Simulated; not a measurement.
# The interstitial Mg_i (void) in AlN (P6_3mc) at charge 0

Wanted: the geometry of Mg_i (void) at charge 0 in AlN (P6_3mc), and the states that it brings. We take a cell of 72 host atoms with 1 Mg put in.

Program: an electronic-structure code. Level of theory: plane-wave PAW DFT, r2SCAN; relaxation and single points of a defect supercell. Results are calculated unless marked as measured.

**1. The structure**

The cell holds 73 atoms: 36 Al, 36 N and 1 Mg. Its edges and angles: a = 9.320 Å, b = 9.320 Å, c = 9.956 Å, α = 90.0°, β = 90.0°, γ = 120.0°. It derives from AlN (space group P6_3mc). Nearest the centre at fractional (0.667, 0.667, 0.345): Mg73 at 0.00 Å, Al65 at 2.03 Å, N67 at 2.03 Å, Al41 at 2.03 Å, N43 at 2.03 Å, N35 at 2.03 Å, Al33 at 2.03 Å, Al66 at 2.36 Å.

As a file:

```xyz
73
Lattice="9.3196 0.0000 0.0000 -4.6598 8.0710 0.0000 0.0000 0.0000 9.9565" Properties=species:S:1:pos:R:3 pbc="T T T"
Al    1.5533    0.8968    2.4852
Al    0.0000    1.7936    4.9743
N     1.5533    0.8968    4.3848
N     0.0000    1.7936    1.8957
Al    1.5533    0.8968    7.4634
Al    0.0000    1.7936    9.9525
N     1.5533    0.8968    9.3631
N     0.0000    1.7936    6.8739
Al    0.0000    3.5871    2.4852
Al   -1.5533    4.4839    4.9743
N     0.0000    3.5871    4.3848
N    -1.5533    4.4839    1.8957
Al    0.0000    3.5871    7.4634
Al   -1.5533    4.4839    9.9525
N     0.0000    3.5871    9.3631
N    -1.5533    4.4839    6.8739
Al   -1.5533    6.2774    2.4852
Al   -3.1065    7.1742    4.9743
N    -1.5533    6.2774    4.3848
N    -3.1065    7.1742    1.8957
Al   -1.5533    6.2774    7.4634
Al   -3.1065    7.1742    9.9525
N    -1.5533    6.2774    9.3631
N    -3.1065    7.1742    6.8739
Al    4.6598    0.8968    2.4852
Al    3.1065    1.7936    4.9743
N     4.6598    0.8968    4.3848
N     3.1065    1.7936    1.8957
Al    4.6598    0.8968    7.4634
Al    3.1065    1.7936    9.9525
N     4.6598    0.8968    9.3631
N     3.1065    1.7936    6.8739
Al    3.1065    3.5871    2.4852
Al    1.5533    4.4839    4.9743
N     3.1065    3.5871    4.3848
N     1.5533    4.4839    1.8957
Al    3.1065    3.5871    7.4634
Al    1.5533    4.4839    9.9525
N     3.1065    3.5871    9.3631
N     1.5533    4.4839    6.8739
Al    1.5533    6.2774    2.4852
Al    0.0000    7.1742    4.9743
N     1.5533    6.2774    4.3848
N     0.0000    7.1742    1.8957
Al    1.5533    6.2774    7.4634
Al    0.0000    7.1742    9.9525
N     1.5533    6.2774    9.3631
N     0.0000    7.1742    6.8739
Al    7.7663    0.8968    2.4852
Al    6.2130    1.7936    4.9743
N     7.7663    0.8968    4.3848
N     6.2130    1.7936    1.8957
Al    7.7663    0.8968    7.4634
Al    6.2130    1.7936    9.9525
N     7.7663    0.8968    9.3631
N     6.2130    1.7936    6.8739
Al    6.2130    3.5871    2.4852
Al    4.6598    4.4839    4.9743
N     6.2130    3.5871    4.3848
N     4.6598    4.4839    1.8957
Al    6.2130    3.5871    7.4634
Al    4.6598    4.4839    9.9525
N     6.2130    3.5871    9.3631
N     4.6598    4.4839    6.8739
Al    4.6598    6.2774    2.4852
Al    3.1065    7.1742    4.9743
N     4.6598    6.2774    4.3848
N     3.1065    7.1742    1.8957
Al    4.6598    6.2774    7.4634
Al    3.1065    7.1742    9.9525
N     4.6598    6.2774    9.3631
N     3.1065    7.1742    6.8739
Mg    3.1065    5.3807    3.4350
```

Screening for the image-charge correction: ε∞ = (4.49, 4.49, 4.72), ε0 = (8.15, 8.15, 9.65), computed on the host (DFPT, PBEsol, on the r2SCAN cell), and a cell off the functional's own equilibrium shifts the ionic part.

The cell's shortest repeat is 9.3 Å.

**2. Geometry, r2SCAN**

Each atom starts 0.05 Å or so off its site in a random direction: a symmetric start keeps its symmetry, and would miss off-centre moves and Jahn–Teller distortions. Forces are taken at one point at (¼, ¼, ¼).

q0.relax/input.yaml

```yaml
crystal:
  lattice:
    - [9.31956554, 9.0e-08, 0.0]
    - [-4.65978284, 8.07098046, 0.0]
    - [0.0, 0.0, 9.95647772]
  atoms:
    - { symbol: Al, position: [0.22222222, 0.11111111, 0.24960167] }
    - { symbol: Al, position: [0.11111111, 0.22222222, 0.49960167] }
    - { symbol: "N", position: [0.22222222, 0.11111111, 0.44039833] }
    - { symbol: "N", position: [0.11111111, 0.22222222, 0.19039833] }
    - { symbol: Al, position: [0.22222222, 0.11111111, 0.74960167] }
    - { symbol: Al, position: [0.11111111, 0.22222222, 0.99960167] }
    - { symbol: "N", position: [0.22222222, 0.11111111, 0.94039833] }
    - { symbol: "N", position: [0.11111111, 0.22222222, 0.69039833] }
    - { symbol: Al, position: [0.22222222, 0.44444444, 0.24960167] }
    - { symbol: Al, position: [0.11111111, 0.55555556, 0.49960167] }
    - { symbol: "N", position: [0.22222222, 0.44444444, 0.44039833] }
    - { symbol: "N", position: [0.11111111, 0.55555556, 0.19039833] }
    - { symbol: Al, position: [0.22222222, 0.44444444, 0.74960167] }
    - { symbol: Al, position: [0.11111111, 0.55555556, 0.99960167] }
    - { symbol: "N", position: [0.22222222, 0.44444444, 0.94039833] }
    - { symbol: "N", position: [0.11111111, 0.55555556, 0.69039833] }
    - { symbol: Al, position: [0.22222222, 0.77777778, 0.24960167] }
    - { symbol: Al, position: [0.11111111, 0.88888889, 0.49960167] }
    - { symbol: "N", position: [0.22222222, 0.77777778, 0.44039833] }
    - { symbol: "N", position: [0.11111111, 0.88888889, 0.19039833] }
    - { symbol: Al, position: [0.22222222, 0.77777778, 0.74960167] }
    - { symbol: Al, position: [0.11111111, 0.88888889, 0.99960167] }
    - { symbol: "N", position: [0.22222222, 0.77777778, 0.94039833] }
    - { symbol: "N", position: [0.11111111, 0.88888889, 0.69039833] }
    - { symbol: Al, position: [0.55555556, 0.11111111, 0.24960167] }
    - { symbol: Al, position: [0.44444444, 0.22222222, 0.49960167] }
    - { symbol: "N", position: [0.55555556, 0.11111111, 0.44039833] }
    - { symbol: "N", position: [0.44444444, 0.22222222, 0.19039833] }
    - { symbol: Al, position: [0.55555556, 0.11111111, 0.74960167] }
    - { symbol: Al, position: [0.44444444, 0.22222222, 0.99960167] }
    - { symbol: "N", position: [0.55555556, 0.11111111, 0.94039833] }
    - { symbol: "N", position: [0.44444444, 0.22222222, 0.69039833] }
    - { symbol: Al, position: [0.55555556, 0.44444444, 0.24960167] }
    - { symbol: Al, position: [0.44444444, 0.55555556, 0.49960167] }
    - { symbol: "N", position: [0.55555556, 0.44444444, 0.44039833] }
    - { symbol: "N", position: [0.44444444, 0.55555556, 0.19039833] }
    - { symbol: Al, position: [0.55555556, 0.44444444, 0.74960167] }
    - { symbol: Al, position: [0.44444444, 0.55555556, 0.99960167] }
    - { symbol: "N", position: [0.55555556, 0.44444444, 0.94039833] }
    - { symbol: "N", position: [0.44444444, 0.55555556, 0.69039833] }
    - { symbol: Al, position: [0.55555556, 0.77777778, 0.24960167] }
    - { symbol: Al, position: [0.44444444, 0.88888889, 0.49960167] }
    - { symbol: "N", position: [0.55555556, 0.77777778, 0.44039833] }
    - { symbol: "N", position: [0.44444444, 0.88888889, 0.19039833] }
    - { symbol: Al, position: [0.55555556, 0.77777778, 0.74960167] }
    - { symbol: Al, position: [0.44444444, 0.88888889, 0.99960167] }
    - { symbol: "N", position: [0.55555556, 0.77777778, 0.94039833] }
    - { symbol: "N", position: [0.44444444, 0.88888889, 0.69039833] }
    - { symbol: Al, position: [0.88888889, 0.11111111, 0.24960167] }
    - { symbol: Al, position: [0.77777778, 0.22222222, 0.49960167] }
    - { symbol: "N", position: [0.88888889, 0.11111111, 0.44039833] }
    - { symbol: "N", position: [0.77777778, 0.22222222, 0.19039833] }
    - { symbol: Al, position: [0.88888889, 0.11111111, 0.74960167] }
    - { symbol: Al, position: [0.77777778, 0.22222222, 0.99960167] }
    - { symbol: "N", position: [0.88888889, 0.11111111, 0.94039833] }
    - { symbol: "N", position: [0.77777778, 0.22222222, 0.69039833] }
    - { symbol: Al, position: [0.88888889, 0.44444444, 0.24960167] }
    - { symbol: Al, position: [0.77777778, 0.55555556, 0.49960167] }
    - { symbol: "N", position: [0.88888889, 0.44444444, 0.44039833] }
    - { symbol: "N", position: [0.77777778, 0.55555556, 0.19039833] }
    - { symbol: Al, position: [0.88888889, 0.44444444, 0.74960167] }
    - { symbol: Al, position: [0.77777778, 0.55555556, 0.99960167] }
    - { symbol: "N", position: [0.88888889, 0.44444444, 0.94039833] }
    - { symbol: "N", position: [0.77777778, 0.55555556, 0.69039833] }
    - { symbol: Al, position: [0.88888889, 0.77777778, 0.24960167] }
    - { symbol: Al, position: [0.77777778, 0.88888889, 0.49960167] }
    - { symbol: "N", position: [0.88888889, 0.77777778, 0.44039833] }
    - { symbol: "N", position: [0.77777778, 0.88888889, 0.19039833] }
    - { symbol: Al, position: [0.88888889, 0.77777778, 0.74960167] }
    - { symbol: Al, position: [0.77777778, 0.88888889, 0.99960167] }
    - { symbol: "N", position: [0.88888889, 0.77777778, 0.94039833] }
    - { symbol: "N", position: [0.77777778, 0.88888889, 0.69039833] }
    - { symbol: Mg, position: [0.666667, 0.666667, 0.345] }
  host:
    repeats: [3, 3, 2]
    atoms:
      - { symbol: Al, position: [0.66666667, 0.33333333, 0.49920333] }
      - { symbol: Al, position: [0.33333333, 0.66666667, 0.99920333] }
      - { symbol: "N", position: [0.66666667, 0.33333333, 0.88079667] }
      - { symbol: "N", position: [0.33333333, 0.66666667, 0.38079667] }
basis:
  ecutwfc: 500
  xc_grid: 2
hamiltonian:
  xc: r2scan
  pseudopotentials: { kind: paw, paw: { folder: soft_1 } }
kpoints:
  mp_grid: { grid: [1, 1, 1], shift: [0.25, 0.25, 0.25] }
scf:
  occupations: { method: fixed }
  max_iter: 80
output:
  forces: true
  charged_corrections:
    epsilon: [4.49, 4.49, 4.72]
    static_epsilon: [8.15, 8.15, 9.65]
    defect_position: [0.666667, 0.666667, 0.345]
relax:
  f_tol: 0.02
  max_steps: 80
  random_displacement: { amplitude: 0.05, seed: 3210 }
checkpoint:
  write: "../q0.relax.run"
  compress: false
  write_wavefunctions: true
  write_every: 100000
```

Run with:

```console
$ dft run input.yaml --threads 4 --pin off --max-ram 7536MiB --backend cpu --events-out ev --progress --plain --runs-dir out
```

Numbers of over 12 decimals in the logs are rounded to 6 here.

The log of the run:

```text
[... repeated set-up lines and file paths are left out, and long positions are rounded to six places ...]
Engine: dft, aarch64-unknown-linux-gnu
Pseudopotentials: kind: paw
Pseudopotential: Al, paw, valence charge 3, recommended cutoff 500 eV (meta_gga), soft_1/Al.paw
Pseudopotential: N, paw, valence charge 5, recommended cutoff 500 eV (meta_gga), soft_1/N.paw
Pseudopotential: Mg, paw, valence charge 10, recommended cutoff 500 eV (meta_gga), soft_1/Mg.paw
Functional definition: r2SCAN
  parameter k0 = 0.174
  parameter k1 = 0.065
  parameter a1 = 4.9479
  exchange = r2scan_x(k0 = k0, k1 = k1, a1 = a1)
  correlation = r2scan_c
Crystal: 73 atoms, lattice volume = 748.907 Å³
Basis set: ecut = 500 eV, 18913 PW (Γ), exchange–correlation on 144×144×150 points (8 copies of the dense FFT grid, shifted against one another)
Bands: 222, of which v1, the nominal top of the filled ones, is band 149 counted from 1 (148 counted from 0)
Symmetry: 1 space group operations
k-points: 1
Non-local potential: Al, projectors of the file, l = 0: 2, l = 1: 2, l = 2: 1
Non-local potential: N, projectors of the file, l = 0: 2, l = 1: 2, l = 2: 1
Non-local potential: Mg, projectors of the file, l = 0: 3, l = 1: 2, l = 2: 1
PAW form: soft (Blöchl's): semilocal exchange-correlation on the pseudo side does not see the compensation charge
PAW frozen core: Al, regenerated for the run's functional (the file was generated under x = pbe(κ = 0.804, μ = 0.219515), c = pbe(β = 0.066725))
PAW frozen core: N, regenerated for the run's functional (the file was generated under x = pbe(κ = 0.804, μ = 0.219515), c = pbe(β = 0.066725))
PAW frozen core: Mg, regenerated for the run's functional (the file was generated under x = pbe(κ = 0.804, μ = 0.219515), c = pbe(β = 0.066725))
PAW one-centre angular grid: Al, 302 points (default); XC on 160 Gauss nodes
PAW one-centre angular grid: N, 302 points (default); XC on 160 Gauss nodes
PAW one-centre angular grid: Mg, 302 points (default); XC on 224 Gauss nodes
Initial density: superposition of atomic densities (chi_scale 0.1, normalization cell, long waves kept (reshape's long-wave potential 0.40 eV rms))
Initial wavefunctions: pseudopotential atomic-orbital guess
Functional: x = r2scan, c = r2scan; τ floored in thin density (d = 2e-4 eV/Å³)
SCF iter   1: F=—  HF=-35375.004267 eV  |F-HF|=—  |Δ(HF+E_count)|=         —  Δρ=1.33e-1  dr2=1.73e2  dr2_τ=1.92e1  ethr=3.10e-3  ⟨swp⟩=5.0  Hψ=721  notcnv=0  defer=70
preconditioner: auto → Resta (q_TF=auto, 2.340 Å⁻¹)  ε∞=3.3  [insulator: Δε(μ)=1.372 eV  Ē_g=15.173 eV  n_scr=162 (ndim 8)  ℏωp=23.1 eV  f_vac=0.000  ε∞_Penn≈3.3]
SCF iter   2: F=—  HF=-35332.385170 eV  |F-HF|=—  |Δ(HF+E_count)|=    4.26e1  Δρ=4.71e-2  dr2=1.30e1  dr2_τ=3.60e0  ethr=3.10e-3  ⟨swp⟩=4.0  Hψ=390  notcnv=0  defer=69
SCF iter   3: F=—  HF=-35335.853476 eV  |F-HF|=—  |Δ(HF+E_count)|=    3.47e0  Δρ=2.38e-2  dr2=2.95e0  dr2_τ=1.67e-1  ethr=3.10e-3  ⟨swp⟩=3.0  Hψ=379  notcnv=0  defer=70
SCF iter   4: F=—  HF=-35336.467760 eV  |F-HF|=—  |Δ(HF+E_count)|=   6.14e-1  Δρ=1.19e-2  dr2=3.45e0  dr2_τ=7.72e-2  ethr=9.90e-4  ⟨swp⟩=4.0  Hψ=305  notcnv=0  defer=71
SCF iter   5: F=—  HF=-35336.180980 eV  |F-HF|=—  |Δ(HF+E_count)|=   2.87e-1  Δρ=2.82e-3  dr2=1.24e-1  dr2_τ=4.82e-3  ethr=9.90e-4  ⟨swp⟩=3.0  Hψ=159  notcnv=0  defer=71
SCF iter   6: F=—  HF=-35336.180803 eV  |F-HF|=—  |Δ(HF+E_count)|=   1.77e-4  Δρ=1.07e-3  dr2=1.51e-2  dr2_τ=6.08e-4  ethr=4.16e-5  ⟨swp⟩=2.0  Hψ=234  notcnv=0  defer=71
SCF iter   7: F=—  HF=-35336.180741 eV  |F-HF|=—  |Δ(HF+E_count)|=   6.14e-5  Δρ=3.32e-4  dr2=8.62e-4  dr2_τ=6.76e-5  ethr=5.07e-6  ⟨swp⟩=4.0  Hψ=303  notcnv=0  defer=71
SCF iter   8: F=—  HF=-35336.180371 eV  |F-HF|=—  |Δ(HF+E_count)|=   3.70e-4  Δρ=1.29e-4  dr2=3.00e-4  dr2_τ=1.13e-5  ethr=2.89e-7  ⟨swp⟩=2.0  Hψ=333  notcnv=0  defer=71
SCF iter   9: F=-35336.180342 eV  HF=-35336.180345 eV  |F-HF|=2.87e-6  |Δ(HF+E_count)|=   2.63e-5  Δρ=2.81e-5  dr2=6.43e-6  dr2_τ=9.41e-7  ethr=3.36e-9  ⟨swp⟩=4.0  Hψ=787  notcnv=0
SCF 1 converged in 9 iterations: F = -35336.180342 eV  dr2 = 6.43e-6
  greatest PAW one-centre occupation: 1.000 electrons in one spin orbital (limit 2), on the Mg atom at site 72 (counted from 0), in its partial waves of l = 0
relax step   1: F+E_penalty+E_count = -35336.18034170 eV  Δ(F+E_penalty+E_count) = +0.000e0 eV  max|allowed force component| = 6.722e0 eV/Å  Δτ_max = 0.0000 Å  (9 SCF iters, dr2 threshold 1.00e-5 eV, accepted)
[... the SCF cycles and remarks between the steps are left out from here to the last step ...]
relax step   2: F+E_penalty+E_count = -35340.36802020 eV  Δ(F+E_penalty+E_count) = -4.188e0 eV  max|allowed force component| = 3.422e0 eV/Å  Δτ_max = 0.1469 Å  (6 SCF iters, dr2 threshold 1.00e-4 eV, accepted)
relax step   3: F+E_penalty+E_count = -35342.33871634 eV  Δ(F+E_penalty+E_count) = -1.971e0 eV  max|allowed force component| = 1.300e0 eV/Å  Δτ_max = 0.1951 Å  (6 SCF iters, dr2 threshold 1.00e-4 eV, accepted)
relax step   4: F+E_penalty+E_count = -35342.42984779 eV  Δ(F+E_penalty+E_count) = -9.113e-2 eV  max|allowed force component| = 1.371e0 eV/Å  Δτ_max = 0.2000 Å  (6 SCF iters, dr2 threshold 1.00e-4 eV, accepted)
relax step   5: F+E_penalty+E_count = -35342.91178950 eV  Δ(F+E_penalty+E_count) = -4.819e-1 eV  max|allowed force component| = 7.862e-1 eV/Å  Δτ_max = 0.1482 Å  (6 SCF iters, dr2 threshold 1.00e-4 eV, accepted)
relax step   6: F+E_penalty+E_count = -35343.07704043 eV  Δ(F+E_penalty+E_count) = -1.653e-1 eV  max|allowed force component| = 2.716e-1 eV/Å  Δτ_max = 0.0592 Å  (5 SCF iters, dr2 threshold 1.00e-4 eV, accepted)
relax step   7: F+E_penalty+E_count = -35343.09440126 eV  Δ(F+E_penalty+E_count) = -1.736e-2 eV  max|allowed force component| = 2.378e-1 eV/Å  Δτ_max = 0.0296 Å  (5 SCF iters, dr2 threshold 8.80e-6 eV, accepted)
relax step   8: F+E_penalty+E_count = -35343.10266653 eV  Δ(F+E_penalty+E_count) = -8.265e-3 eV  max|allowed force component| = 6.557e-2 eV/Å  Δτ_max = 0.0254 Å  (5 SCF iters, dr2 threshold 6.74e-6 eV, accepted)
relax step   9: F+E_penalty+E_count = -35343.10417210 eV  Δ(F+E_penalty+E_count) = -1.506e-3 eV  max|allowed force component| = 2.934e-2 eV/Å  Δτ_max = 0.0053 Å  (6 SCF iters, accepted)
SCF iter   1: F=—  HF=-35343.105032 eV  |F-HF|=—  |Δ(HF+E_count)|=         —  Δρ=1.37e-4  dr2=1.75e-4  dr2_τ=4.82e-4  ethr=5.30e-7  ⟨swp⟩=4.0  Hψ=428  notcnv=0  defer=71
SCF iter   2: F=—  HF=-35343.105011 eV  |F-HF|=—  |Δ(HF+E_count)|=   2.11e-5  Δρ=7.71e-5  dr2=4.69e-5  dr2_τ=1.11e-6  ethr=5.89e-8  ⟨swp⟩=3.0  Hψ=378  notcnv=0  defer=66
SCF iter   3: F=—  HF=-35343.104492 eV  |F-HF|=—  |Δ(HF+E_count)|=   5.19e-4  Δρ=2.22e-5  dr2=3.62e-6  dr2_τ=7.44e-7  ethr=1.57e-8  ⟨swp⟩=2.0  Hψ=305  notcnv=0  defer=66
SCF iter   4: F=—  HF=-35343.104492 eV  |F-HF|=—  |Δ(HF+E_count)|=   2.28e-7  Δρ=7.03e-6  dr2=2.65e-7  dr2_τ=2.33e-8  ethr=1.21e-9  ⟨swp⟩=2.0  Hψ=283  notcnv=0  defer=66
SCF iter   5: F=-35343.104492 eV  HF=-35343.104492 eV  |F-HF|=4.52e-9  |Δ(HF+E_count)|=   1.03e-7  Δρ=1.70e-6  dr2=2.33e-8  dr2_τ=3.05e-9  ethr=3.36e-11  ⟨swp⟩=4.0  Hψ=525  notcnv=0
SCF 10 converged in 5 iterations: F = -35343.104492 eV  dr2 = 2.33e-8
relax step  10: F+E_penalty+E_count = -35343.10449203 eV  Δ(F+E_penalty+E_count) = -3.199e-4 eV  max|allowed force component| = 1.621e-2 eV/Å  Δτ_max = 0.0019 Å  (5 SCF iters, accepted)
NSCF: frozen V_eff on 1 k-points
the band table was solved once a step of the walk had ended and its energy, with any forces and stress, was formed, with the checks that follow a solve (1215 applications of the Hamiltonian). They found nothing against the state; [...]
iter 1 solved again at ethr=7.81e-12 eV; its pass at ethr=3.10e-3 eV (dr2=2.33e-8 eV) is discarded
SCF iter   1: F=—  HF=-35343.104492 eV  |F-HF|=—  |Δ(HF+E_count)|=         —  Δρ=1.69e-6  dr2=2.32e-8  dr2_τ=3.04e-9  ethr=7.81e-12  ⟨swp⟩=1.0  Hψ=619  notcnv=0
SCF iter   2: F=-35343.104492 eV  HF=-35343.104492 eV  |F-HF|=2.55e-9  |Δ(HF+E_count)|=  8.73e-10  Δρ=8.33e-7  dr2=5.56e-9  dr2_τ=4.21e-10  ethr=7.79e-12  ⟨swp⟩=3.0  Hψ=490  notcnv=0
SCF 11 converged in 2 iterations: F = -35343.104492 eV  dr2 = 5.56e-9
NSCF: frozen V_eff on 1 k-points
the band table was solved once a step of the walk had ended and its energy, with any forces and stress, was formed, with the checks that follow a solve (796 applications of the Hamiltonian). They found nothing against the state; [...]
SCF converged after 2 iterations
Free energy (F): -35343.104492 eV
Harris-Foulkes:  -35343.104492 eV  (|F-HF|=2.55e-9)
Internal energy: -35343.104492 eV  (E = F + TS)
E sigma→0 (E₀):  -35343.104492 eV
Fermi energy:    11.428874 eV
--- Per-component energies (eV) ---
  E_band       = 137.221529
  E_kinetic    = 5769.352840
  E_local      = -9679.086686  (includes V_loc(G=0)·N_el)
  E_nonlocal   = 1768.334813
  E_hartree    = 3640.850247
  E_xc         = -3499.628464
  E_vxc        = -4291.485868  (∫ρ·V_xc dr)
  E_paw        = -22082.643259  (= ΣΔE_a)
  E_vpaw       = -940.803018  (= ΣTr[D̂ρ^β])
  E_aug_tail   = 0.000268  (compensation charges beyond the density's cutoff)
  E_vtau       = 229.208636  (kinetic-family band-sum trace: ∫τ·v_τ [+ j·A + Jᵃ·Aᵃ] dr)
  E_ewald      = -11257.029817
  E_core_change = -3.254432  (= ΣΔE_core)
  E_smearing   = -0.000000  (= −TS)
  E_closure    = 0.000000  (closes the sum)
  Σ components = -35343.104492   (vs F -35343.104492, Δ=0.00e0)
--- Forces (eV/Å), atoms counted from 1 ---
  atom   1  Al     0.00142347    -0.00336054    -0.00349315
  atom   2  Al    -0.00228431    -0.00012598     0.00160221
  [... 30 atoms left out ...]
  atom  33  Al     0.00387281    -0.00138434     0.00423652
  [... 1 atom left out ...]
  atom  35  N      0.00174085     0.00577492     0.00622077
  [... 5 atoms left out ...]
  atom  41  Al    -0.00208657    -0.00355719    -0.00374172
  [... 1 atom left out ...]
  atom  43  N     -0.01053036    -0.00280545    -0.00876210
  [... 16 atoms left out ...]
  atom  60  N     -0.00242465    -0.00357275    -0.00120263
  [... 4 atoms left out ...]
  atom  65  Al     0.00317575    -0.00304800    -0.00031856
  atom  66  Al     0.00079958    -0.00002917     0.01444479
  atom  67  N      0.00885704    -0.00447309    -0.00909341
  atom  68  N      0.00010062    -0.00267015     0.00127644
  [... 4 atoms left out ...]
  atom  73  Mg    -0.00362097     0.01620026    -0.00058018
  max |Σ_I F_I| component: 6.88e-2 eV/Å
--- Band table (eV) ---
  k-point 0: bands = ["-69.3525", "-34.4922", "-34.4906", "-34.4766", [... 214 left out ...] "18.1034", "18.1529", "18.3463", "18.4503"]
--- Relaxed structure (10 steps of the walk, 10 accepted, 0 SCFs on fresh bases) ---
  F+E_penalty+E_count = -35343.10449203 eV   max|allowed force component| = 1.621e-2 eV/Å
  atoms:
    - { symbol: Al, position: [0.222427, 0.110321, 0.251070] }
    - { symbol: Al, position: [0.110469, 0.222414, 0.501906] }
    [... 30 atoms left out ...]
    - { symbol: Al, position: [0.541927, 0.417405, 0.230379] }
    [... 1 atom left out ...]
    - { symbol: N, position: [0.548748, 0.431334, 0.421195] }
    [... 5 atoms left out ...]
    - { symbol: Al, position: [0.542761, 0.790896, 0.230687] }
    [... 1 atom left out ...]
    - { symbol: N, position: [0.550052, 0.784148, 0.421691] }
    [... 16 atoms left out ...]
    - { symbol: N, position: [0.775122, 0.557509, 0.190908] }
    [... 4 atoms left out ...]
    - { symbol: Al, position: [0.915171, 0.790582, 0.230993] }
    - { symbol: Al, position: [0.768992, 0.871483, 0.518124] }
    - { symbol: N, position: [0.900512, 0.783225, 0.421884] }
    - { symbol: N, position: [0.775215, 0.882734, 0.190992] }
    [... 4 atoms left out ...]
    - { symbol: Mg, position: [0.666105, 0.665732, 0.344087] }
```

Elapsed: 1.9 min, on 4 threads of Arm Neoverse V2, shared host; peak memory 1.6 GiB; 7.4 min of CPU time.

(Part 1 of 2 ends here.)

[Logs are printed without paths, hosts, clocks, repeated set-up lines and the standing remarks that a program may print on its own settings, such as how far it seeks lower states.]

[Hosts, paths, dates, database ids (printed as entryN), source tags and the programs' standing remarks are cut or masked in the printed files.]

[A defect's name tells the site on which it was built; relaxed atoms can leave that site.]

[For some hosts the program warned that the k-mesh of the response run may be too coarse for force constants and the static dielectric constant; such warnings are not shown here.]
